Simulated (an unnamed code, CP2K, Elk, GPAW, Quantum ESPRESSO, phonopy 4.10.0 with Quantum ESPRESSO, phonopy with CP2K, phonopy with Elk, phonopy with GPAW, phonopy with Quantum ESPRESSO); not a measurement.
## HgTe (Coloradoite): frozen phonons in the unit cell

Wanted: relaxed cell and Γ modes of HgTe (Coloradoite), from more than one program.

Program: Quantum ESPRESSO 7.5. Level of theory: DFT LDA, scalar-relativistic, plane waves, JTH PAW pseudopotentials (first level). Results are calculated unless marked as measured.

The database entry behind the starting cell differs from later determinations by our own check (about 0.5 % short), so it need not match the best structure at ambient conditions.

### Step 1. The starting structure

The structure is cubic, space group F-43m (No. 216). The conventional cell has a = 6.429 Å, b = 6.429 Å, c = 6.429 Å, α = 90.00°, β = 90.00°, γ = 90.00°. Hg has 4 Te at 2.78 Å nearest. Nearest to Te lie 4 Hg at 2.78 Å. Farther neighbours and most contacts between anions are not listed.

### Step 2. A probe with smearing

A cheap run with smearing and empty bands tells whether the crystal has a gap, which sets the smearing width and the k meshes later on.

This step: DFT PBEsol, scalar-relativistic, plane waves, PAW; PAW set soft_1 (unnamed code).

File input.yaml:

```yaml
crystal:
  lattice:
    - [-3.2145, 0.0, 3.2145]
    - [0.0, 3.2145, 3.2145]
    - [-3.2145, 3.2145, 0.0]
  atoms:
    - { symbol: Hg, position: [0.0, 0.0, 0.0] }
    - { symbol: Te, position: [0.25, 0.25, 0.25] }
kpoints:
  mp_grid: { grid: [6, 6, 6] }
hamiltonian:
  xc: pbesol
  pseudopotentials: { kind: paw, paw: { folder: soft_1 }, xc_functional: pbe }
scf:
  occupations: { method: gaussian, width: 0.1 }
output:
  forces: true
  stress: true
  eigenvalues: true
```

Launch:

```bash
> dft run input.yaml --threads 4 --pin off --max-ram 9216MiB --backend cpu --events-out ev --progress --plain --runs-dir out
```

Numbers of over 12 decimals in the logs are rounded to 6 here.

Log:

```text
Engine: dft, x86_64-unknown-linux-gnu
Pseudopotentials: kind: paw
Pseudopotential: Hg, paw, valence charge 20, recommended cutoff 420 eV (normal), soft_1/Hg.paw
Pseudopotential: Te, paw, valence charge 16, recommended cutoff 420 eV (normal), soft_1/Te.paw
Functional definition: PBEsol
  exchange = pbesol_x
  correlation = pbesol_c
Crystal: 2 atoms, lattice volume = 66.431 Å³
Basis set: ecut = 420 eV, 1291 PW (Γ), exchange–correlation on 64×64×64 points (8 copies of the dense FFT grid, shifted against one another)
Bands: 22, of which v1, the nominal top of the filled ones, is band 18 counted from 1 (17 counted from 0)
Symmetry: 24 space group operations
Space group: F-43m (ITA 216), of the structure as read, at distance tolerance 4.1e-5 Å
k-points: 16 of 216 (time reversal used)
Non-local potential: Hg, projectors of the file, l = 0: 3, l = 1: 2, l = 2: 2, l = 3: 1
[...]
E_ewald      = -3943.057611
  E_core_change = 0.703521  (= ΣΔE_core)
  E_smearing   = -0.000714  (= −TS)
  E_closure    = -0.000000  (closes the sum)
  Σ components = -20571.835121   (vs F -20571.835121, Δ=0.00e0)
--- Forces (eV/Å), atoms counted from 1 ---
  atom   1  Hg     0.00000000    -0.00000000    -0.00000000
  atom   2  Te     0.00000000     0.00000000    -0.00000000
  max |Σ_I F_I| component: 1.13e-16 eV/Å
--- Stress (GPa, compression-positive) ---
        1.807907       0.000000       0.000000
        0.000000       1.807907      -0.000000
        0.000000       0.000000       1.807907
  P = ⅓ Tr σ = 1.8079 GPa (18.079 kbar)
--- Band table (eV; the first three rows and the last of 16) ---
  k-point 0: bands = [... 14 lower, 1.9624, 8.0761, 8.8479, 8.8479, 8.8479, 13.0157, 13.0157, 13.0157]
  k-point 1: bands = [... 14 lower, 1.9592, 6.4405, 8.5448, 8.5448, 9.6191, 13.0409, 13.4018, 13.4018]
  k-point 2: bands = [... 14 lower, 1.9688, 4.4304, 8.0417, 8.0417, 9.5891, 13.8056, 13.8056, 14.6082]
  k-point 15: bands = [... 14 lower, 2.5647, 3.2196, 6.1649, 6.2648, 11.5843, 12.4086, 15.2628, 15.4287]
[key lines of the parts left out:]
SCF converged after 7 iterations
Free energy (F): -20571.835121 eV
Fermi energy:    8.878380 eV
```

Elapsed: 0.76 s, on 4 threads of Intel Xeon at 2.60GHz (Ice Lake), shared host; peak memory 0.41 GiB; 2.2 s of CPU time.

Worked out from the results:

```yaml
pressure: 1.808 GPa
volume_per_atom: 33.22 Å³
gap_on_the_k_mesh: 0 eV
```

No gap opens on this mesh, so smearing is kept; the start stands at 1.8 GPa.

### Step 3. Relaxing the cell, Quantum ESPRESSO LDA

A level has its own equilibrium cell, which is sought here; levels that aren't relaxed below take the first one's cell. Plane waves with JTH PAW potentials: the basis doesn't move with the atoms and converges with the cutoff.

This step: DFT LDA, scalar-relativistic, plane waves, JTH PAW pseudopotentials (Quantum ESPRESSO 7.5).

File relax.py:

```python
import os
import numpy as np
from ase.io import read, write
from ase.calculators.espresso import Espresso, EspressoProfile
from ase.constraints import FixSymmetry
from ase.optimize import BFGS
from ase.filters import FrechetCellFilter

def calculator(label):
    return Espresso(profile=EspressoProfile(command='mpirun -n 4 pw.x -nk 4', pseudo_dir=os.path.abspath('pseudo')), directory=label,
                    pseudopotentials={'Hg': 'Hg.upf', 'Te': 'Te.upf'}, kpts=(12, 12, 12),
                    input_data=dict(ecutwfc=54.0, ecutrho=270.0, occupations='smearing', smearing='fd', degauss=0.00735, conv_thr=1e-10,
                                    mixing_beta=0.7, electron_maxstep=200, tprnfor=True, tstress=True))

atoms = read('POSCAR')
atoms.set_constraint(FixSymmetry(atoms, symprec=1e-3))
atoms.calc = calculator('relax')
opt = BFGS(FrechetCellFilter(atoms), trajectory='relax.traj')
if not opt.run(fmax=0.002, steps=80):
    raise RuntimeError('relaxation not converged')
print('cell', atoms.cell.cellpar().round(4), 'volume per atom', round(atoms.get_volume() / len(atoms), 4))
```

File POSCAR:

```
Hg Te
 1.0000000000000000
    -3.2145000000000001    0.0000000000000000    3.2145000000000001
     0.0000000000000000    3.2145000000000001    3.2145000000000001
    -3.2145000000000001    3.2145000000000001    0.0000000000000000
 Hg  Te 
   1   1
Direct
 -0.0000000000000000  0.0000000000000000 -0.0000000000000000
  0.2500000000000000  0.2500000000000000  0.2500000000000000
```

Launch:

```bash
> python relax.py
```

Log:

```text
[clock times left out]
Step          Energy          fmax
BFGS:    0   -15440.849198        0.075236
BFGS:    1   -15440.849417        0.058832
BFGS:    2   -15440.849771        0.000522
cell [ 4.5572  4.5572  4.5572 60.     60.     60.    ] volume per atom 33.462
```

Step by step:

| step | energy less that of the first step (eV) | volume (Å³) |
| --- | --- | --- |
| 1 | 0.0000 | 66.43 |
| 2 | -0.0002 | 66.54 |
| 3 | -0.0006 | 66.92 |

| conventional cell, symmetrised | before | after | change |
| --- | --- | --- | --- |
| a (Å) | 6.429 | 6.445 | +0.2 % |
| b (Å) | 6.429 | 6.445 | +0.2 % |
| c (Å) | 6.429 | 6.445 | +0.2 % |
| volume (Å³/atom) | 33.22 | 33.46 | +0.7 % |

The relaxed structure:

```cif
data_structure
_symmetry_space_group_name_H-M 'P 1'
_symmetry_Int_Tables_number 1
_cell_length_a 4.5572
_cell_length_b 4.5572
_cell_length_c 4.5572
_cell_angle_alpha 60.000
_cell_angle_beta 60.000
_cell_angle_gamma 60.000
_cell_volume 66.92
loop_
_atom_site_label
_atom_site_type_symbol
_atom_site_fract_x
_atom_site_fract_y
_atom_site_fract_z
_atom_site_occupancy
Hg1 Hg 0.00000 0.00000 0.00000 1
Te2 Te 0.25000 0.25000 0.25000 1
```

Numbers from this step:

```yaml
volume_per_atom: 33.46 Å³
```

The cutoff is raised for this step, since the stress converges more slowly than the forces and a low one would shrink the cell.

### Step 4. Forces on displaced atoms, Quantum ESPRESSO LDA (own cell)

At the zone centre all cells move alike, so single atoms of the unit cell are moved, by 0.01 Å along the few directions that symmetry leaves unlike.

File forces.py:

```python
import os
import numpy as np
from ase.io import read, write
from ase.calculators.espresso import Espresso, EspressoProfile
from glob import glob

def calculator(label):
    return Espresso(profile=EspressoProfile(command='mpirun -n 4 pw.x -nk 4', pseudo_dir=os.path.abspath('pseudo')), directory=label,
                    pseudopotentials={'Hg': 'Hg.upf', 'Te': 'Te.upf'}, kpts=(12, 12, 12),
                    input_data=dict(ecutwfc=40.0, ecutrho=200.0, occupations='smearing', smearing='fd', degauss=0.00735, conv_thr=1e-10,
                                    mixing_beta=0.7, electron_maxstep=200, tprnfor=True, tstress=False))

forces = []
for name in sorted(glob('POSCAR-*')):
    atoms = read(name, format='vasp')
    atoms.calc = calculator(name.replace('POSCAR', 'disp'))
    forces.append(atoms.get_forces())
    print(name, 'energy', round(atoms.get_potential_energy(), 6), 'eV  largest force', round(float(abs(forces[-1]).max()), 5), 'eV/A', flush=True)
np.save('forces.npy', np.array(forces))
```

File POSCAR:

```
Hg Te
 1.0000000000000000
    -3.2224327000000010    0.0000000000000000    3.2224327000000015
     0.0000000000000000    3.2224327000000015    3.2224327000000015
    -3.2224327000000010    3.2224327000000015    0.0000000000000000
 Hg  Te 
   1   1
Direct
  0.0000000000000000  0.0000000000000000 -0.0000000000000000
  0.2500000000000000  0.2500000000000000  0.2500000000000000
```

File displace.py:

```python
import phonopy
from phonopy.interface.calculator import read_crystal_structure, write_supercells_with_displacements

cell, info = read_crystal_structure('POSCAR', interface_mode='vasp')
ph = phonopy.Phonopy(cell, supercell_matrix=[1, 1, 1], primitive_matrix='P')
ph.generate_displacements(distance=0.01)
write_supercells_with_displacements('vasp', ph.supercell, ph.supercells_with_displacements)
ph.save('phonopy_disp.yaml')
print(len(ph.supercells_with_displacements), 'displaced supercells of', len(ph.supercell), 'atoms')
```

Launch:

```bash
> python displace.py
> python forces.py
```

Log:

```text
POSCAR-001 energy -15440.84372 eV  largest force 0.02844 eV/A
POSCAR-002 energy -15440.84372 eV  largest force 0.02843 eV/A
```

The largest force component is 0.028 eV/Å. The forces are taken at 40 Ry, well under the cutoff of the relaxation, so they carry a larger basis error.

### Step 5. Force constants by phonopy, Quantum ESPRESSO LDA (own cell)

Forces over shifts give the constants, symmetry fills in the rest, and the drift of the forces is removed so that the acoustic modes vanish at Γ.

File phonons.py:

```python
import numpy as np
import phonopy

ph = phonopy.load('phonopy_disp.yaml', produce_fc=False, is_nac=False)
f = np.load('forces.npy')
ph.forces = f - f.mean(axis=1, keepdims=True)
ph.produce_force_constants()
ph.symmetrize_force_constants()
ph.run_qpoints([[0, 0, 0]])
print('THz', np.round(ph.qpoints.frequencies[0], 3))
ph.set_irreps([0, 0, 0], degeneracy_tolerance=0.05)
ph.show_irreps()
```

Launch:

```bash
> python phonons.py
```

Log:

```text
THz [-0.   -0.   -0.    3.55  3.55  3.55]

-------------------------------
  Irreducible representations
-------------------------------
q-point: [0. 0. 0.]
Point group: -43m
Point group at q-point: -43m

Original rotation matrices:

     1         2         3         4         5         6
 --------  --------  --------  --------  --------  --------
  1  0  0  -1 -1 -1   0  1  0   0  0  1   0  0  1   1  0  0
  0  1  0   0  0  1   1  0  0  -1 -1 -1  -1 -1 -1   0  1  0
  0  0  1   1  0  0  -1 -1 -1   0  1  0   1  0  0  -1 -1 -1

     7         8         9        10        11        12
 --------  --------  --------  --------  --------  --------
 -1 -1 -1   0  1  0   0  0  1   1  0  0  -1 -1 -1   0  1  0
  0  0  1   1  0  0   0  1  0   0  0  1   1  0  0  -1 -1 -1
  0  1  0   0  0  1  -1 -1 -1   0  1  0   0  0  1   1  0  0

    13        14        15        16        17        18
 --------  --------  --------  --------  --------  --------
  1  0  0  -1 -1 -1   0  1  0   0  0  1  -1 -1 -1   0  1  0
 -1 -1 -1   0  1  0   0  0  1   1  0  0   0  1  0   0  0  1
  0  1  0   0  0  1   1  0  0  -1 -1 -1   1  0  0  -1 -1 -1

    19        20        21        22        23        24
 --------  --------  --------  --------  --------  --------
  0  0  1   1  0  0   0  1  0   0  0  1   1  0  0  -1 -1 -1
  1  0  0  -1 -1 -1  -1 -1 -1   0  1  0   0  0  1   1  0  0
  0  1  0   0  0  1   0  0  1   1  0  0  -1 -1 -1   0  1  0

Transformation matrix:

-0.500  0.000 -0.500
 0.000  0.500  0.500
 0.500  0.500  0.000

Rotation matrices after transformation matrix:

     E        S4        C2        S4        C2        sgd
 --------  --------  --------  --------  --------  --------
  1  0  0   0  1  0  -1  0  0   0 -1  0   1  0  0   0  1  0
  0  1  0  -1  0  0   0 -1  0   1  0  0   0 -1  0   1  0  0
  0  0  1   0  0 -1   0  0  1   0  0 -1   0  0 -1   0  0  1

    C2        sgd       C3        sgd       C3        S4
 --------  --------  --------  --------  --------  --------
 -1  0  0   0 -1  0   0  0  1   0  0 -1   0  0  1   0  0 -1
  0  1  0  -1  0  0   1  0  0   0  1  0  -1  0  0   0 -1  0
  0  0 -1   0  0  1   0  1  0  -1  0  0   0 -1  0   1  0  0

    C3        sgd       C3        S4        C3        S4
 --------  --------  --------  --------  --------  --------
  0  0 -1   0  0  1   0  0 -1   0  0  1   0  1  0  -1  0  0
  1  0  0   0  1  0  -1  0  0   0 -1  0   0  0  1   0  0 -1
  0 -1  0   1  0  0   0  1  0  -1  0  0   1  0  0   0  1  0

    C3        sgd       C3        sgd       C3        S4
 --------  --------  --------  --------  --------  --------
  0 -1  0   1  0  0   0 -1  0   1  0  0   0  1  0  -1  0  0
  0  0  1   0  0 -1   0  0 -1   0  0  1   0  0 -1   0  0  1
 -1  0  0   0 -1  0   1  0  0   0  1  0  -1  0  0   0 -1  0

Character table:

  1 (  -0.000): T2
    ( 3,   0.0) ( 1, 180.0) ( 1, 180.0) ( 1, 180.0) ( 1, 180.0) ( 1,   0.0)
    ( 1, 180.0) ( 1,   0.0) ( 0,   0.0) ( 1,   0.0) ( 0,   0.0) ( 1, 180.0)
    ( 0,   0.0) ( 1,   0.0) ( 0,   0.0) ( 1, 180.0) ( 0,   0.0) ( 1, 180.0)
    ( 0,   0.0) ( 1,   0.0) ( 0,   0.0) ( 1,   0.0) ( 0,   0.0) ( 1, 180.0)

  4 (   3.550): T2
    ( 3,   0.0) ( 1, 180.0) ( 1, 180.0) ( 1, 180.0) ( 1, 180.0) ( 1,   0.0)
    ( 1, 180.0) ( 1,   0.0) ( 0,   0.0) ( 1,   0.0) ( 0,   0.0) ( 1, 180.0)
    ( 0,   0.0) ( 1,   0.0) ( 0,   0.0) ( 1, 180.0) ( 0,   0.0) ( 1, 180.0)
    ( 0,   0.0) ( 1,   0.0) ( 0,   0.0) ( 1,   0.0) ( 0,   0.0) ( 1, 180.0)
```

Numbers from this step:

| Quantity | Value |
| --- | --- |
| highest optical zone-centre mode (no LO-TO term) | 118.4 cm⁻¹ |
| lowest optical zone-centre mode | 118.4 cm⁻¹ |

No LO-TO term; unit eigenvectors of the mass-weighted matrix. The modes at Γ (shares of kinetic energy by element, %):

| mode | frequency (cm⁻¹) | symmetry | Hg % | Te % |
| --- | --- | --- | --- | --- |
| 1 | 0.0 | T2 | 61 | 39 |
| 2 | 0.0 | T2 | 61 | 39 |
| 3 | 0.0 | T2 | 61 | 39 |
| 4 | 118.4 | T2 | 39 | 61 |
| 5 | 118.4 | T2 | 39 | 61 |
| 6 | 118.4 | T2 | 39 | 61 |

Displacements in mode 4 (118.4 cm⁻¹), the largest set to 1:
```
Hg1  0.00  0.00 -0.64
Te2  0.00  0.00  1.00
```

The lowest optical mode at Γ lies at 118 cm⁻¹.

### Step 6. Relaxing the cell, GPAW LDA

A level has its own equilibrium cell, which is sought here; levels that aren't relaxed below take the first one's cell. Plane waves don't move with the atoms and converge with the cutoff; the PAW setups add fixed atomic parts.

This step: DFT LDA, scalar-relativistic, plane waves, GPAW PAW setups (GPAW 26.7.0).

File relax.py:

```python
import os
import numpy as np
from ase.io import read, write
from gpaw import GPAW, PW, FermiDirac
from ase.constraints import FixSymmetry
from ase.optimize import BFGS
from ase.filters import FrechetCellFilter

def calculator(label):
    return GPAW(mode=PW(650), xc='LDA', kpts={'size': (12, 12, 12), 'gamma': True}, occupations=FermiDirac(0.1),
                convergence={'forces': 1e-4, 'density': 1e-7}, maxiter=200, txt=label + '.txt')

atoms = read('POSCAR')
atoms.set_constraint(FixSymmetry(atoms, symprec=1e-3))
atoms.calc = calculator('relax')
opt = BFGS(FrechetCellFilter(atoms), trajectory='relax.traj')
if not opt.run(fmax=0.002, steps=80):
    raise RuntimeError('relaxation not converged')
print('cell', atoms.cell.cellpar().round(4), 'volume per atom', round(atoms.get_volume() / len(atoms), 4))
```

POSCAR is that of step 4.

Launch:

```bash
> mpirun -n 4 gpaw python relax.py
```

Log:

```text
[clock times left out]
Step          Energy          fmax
BFGS:    0       -5.928265        0.069158
BFGS:    1       -5.928432        0.054858
BFGS:    2       -5.928677        0.000597
cell [ 4.5463  4.5463  4.5463 60.     60.     60.    ] volume per atom 33.223
cell [ 4.5463  4.5463  4.5463 60.     60.     60.    ] volume per atom 33.223
cell [ 4.5463  4.5463  4.5463 60.     60.     60.    ] volume per atom 33.223
cell [ 4.5463  4.5463  4.5463 60.     60.     60.    ] volume per atom 33.223
```

Step by step:

| step | energy less that of the first step (eV) | volume (Å³) |
| --- | --- | --- |
| 1 | 0.0000 | 66.92 |
| 2 | -0.0002 | 66.82 |
| 3 | -0.0004 | 66.45 |

| conventional cell, symmetrised | before | after | change |
| --- | --- | --- | --- |
| a (Å) | 6.445 | 6.429 | -0.2 % |
| b (Å) | 6.445 | 6.429 | -0.2 % |
| c (Å) | 6.445 | 6.429 | -0.2 % |
| volume (Å³/atom) | 33.46 | 33.22 | -0.7 % |

Final coordinates:

```
CELL_PARAMETERS angstrom
-3.21474 0.00000 3.21474
0.00000 3.21474 3.21474
-3.21474 3.21474 0.00000
ATOMIC_POSITIONS crystal
Hg 0.00000 0.00000 0.00000
Te 0.25000 0.25000 0.25000
```

Numbers from this step:

* volume per atom: 33.22 Å³

Its volume is 0.7 % below that of the first level. The cutoff is raised for this step, since the stress converges more slowly than the forces and a low one would shrink the cell.

### Step 7. Forces on displaced atoms, GPAW LDA (own cell)

File forces.py:

```python
import os
import numpy as np
from ase.io import read, write
from gpaw import GPAW, PW, FermiDirac
from glob import glob
from ase.parallel import parprint, world

def calculator(label):
    return GPAW(mode=PW(500), xc='LDA', kpts={'size': (12, 12, 12), 'gamma': True}, occupations=FermiDirac(0.1),
                convergence={'forces': 1e-4, 'density': 1e-7}, maxiter=200, txt=label + '.txt')

forces = []
for name in sorted(glob('POSCAR-*')):
    atoms = read(name, format='vasp')
    atoms.calc = calculator(name.replace('POSCAR', 'disp'))
    forces.append(atoms.get_forces())
    parprint(name, 'energy', round(atoms.get_potential_energy(), 6), 'eV  largest force', round(float(abs(forces[-1]).max()), 5), 'eV/A', flush=True)
if world.rank == 0:
    np.save('forces.npy', np.array(forces))
```

File POSCAR:

```
Hg Te
 1.0000000000000000
    -3.2147432999999994    0.0000000000000000    3.2147432999999999
     0.0000000000000000    3.2147433000000007    3.2147432999999999
    -3.2147432999999994    3.2147433000000007    0.0000000000000000
 Hg  Te 
   1   1
Direct
  0.0000000000000000  0.0000000000000000 -0.0000000000000000
  0.2500000000000000  0.2500000000000000  0.2500000000000000
```

displace.py is that of step 4.

Launch:

```bash
> python displace.py
> mpirun -n 4 gpaw python forces.py
```

Log:

```text
POSCAR-001 energy -5.920198 eV  largest force 0.02743 eV/A
POSCAR-002 energy -5.920198 eV  largest force 0.02743 eV/A
```

Worked out from the results:

| Quantity | Value |
| --- | --- |
| net force left over, by displaced cell | 0, 0 eV/Å |

The largest force component is 0.027 eV/Å.

(Continued in part 2 of 2.)

[Host names and launcher messages were left out of these logs when they were recorded.]

[Logs are printed without paths, hosts, clocks, repeated set-up lines and the standing remarks that a program may print on its own settings, such as how far it seeks lower states.]

[Hosts, paths, dates, database ids (printed as entryN), source tags and the programs' standing remarks are cut or masked in the printed files.]
